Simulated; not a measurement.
Records of electronic-structure calculations.

## Glassy 56P2O5-28Na2O-16Al2O3 (mol %) (139 atoms) in motion

The cell holds 139 atoms: 28 P, 14 Na, 8 Al and 89 O. Cell: a = 12.341 Å, b = 12.341 Å, c = 12.341 Å, α = 90.0°, β = 90.0°, γ = 90.0°. 139 atoms (28 P, 14 Na, 8 Al, 89 O) placed at random at 2.53 g/cm^3, melted at 4000 K for 10 ps at fixed volume with the Morse and Coulomb pair potential with partial charges (Pedone, Malavasi, Menziani, Cormack and Segre, J. Phys. Chem. B 110, 11780 (2006)). Quenched from 4000 K to 300 K at 200 K/ps and fixed volume, held 10 ps at zero pressure, then minimised at fixed cell.

| Property | Result |
| --- | --- |
| method | Kohn-Sham DFT, r2SCAN, PAW (set soft_2), plane waves |
| program | unnamed code |
| settings of one run | cutoff 500 eV, 1×1×1 k-mesh, fixed occupations, threads 4, repeats 1×1×1 |
| cost | 3 runs, 35 min in all on 4 threads of Arm Neoverse V2, shared host (the runs of this entry) |
| notes | One k-point samples the zone, so gaps and level spacings can miss the band edges. The run spans 0.04 ps, too short for its means to be equilibrium values. Filled and empty levels are parted by 2.51 eV (at Γ alone); a semilocal functional tends to put such gaps too low. In a disordered cell it changes from sample to sample, and tail or defect levels can set it. The pressure of -2.2 GPa is that of one thermal frame at a volume set beforehand, without the kinetic term. Only the Γ point is sampled, in a cell whose shortest periodic width is 12 Å. |
| mean temperature, second half | 448.3 K |
| temperature swing, second half | 29.48 K |
| free energy per atom | -698.6840 eV/atom |
| pressure | -2.154 GPa |
| r.m.s. force component | 1.098 eV/Å |
| spacing of highest filled and lowest empty level | 2.51 eV |
| wall time of the 3 DFT runs | 35 min |

Over the second half of 44 fs the temperature averages 448 K, rising from about 421 to 484 K (means over the first and last quarter of that half). The count of bonds goes from 203 in the first frame to 203 in the last, by one set of cutoffs: 4 pairs passed out of them and 4 came within.

[Hosts, paths, dates, database ids (printed as entryN), source tags and the programs' standing remarks are cut or masked in the printed files.]
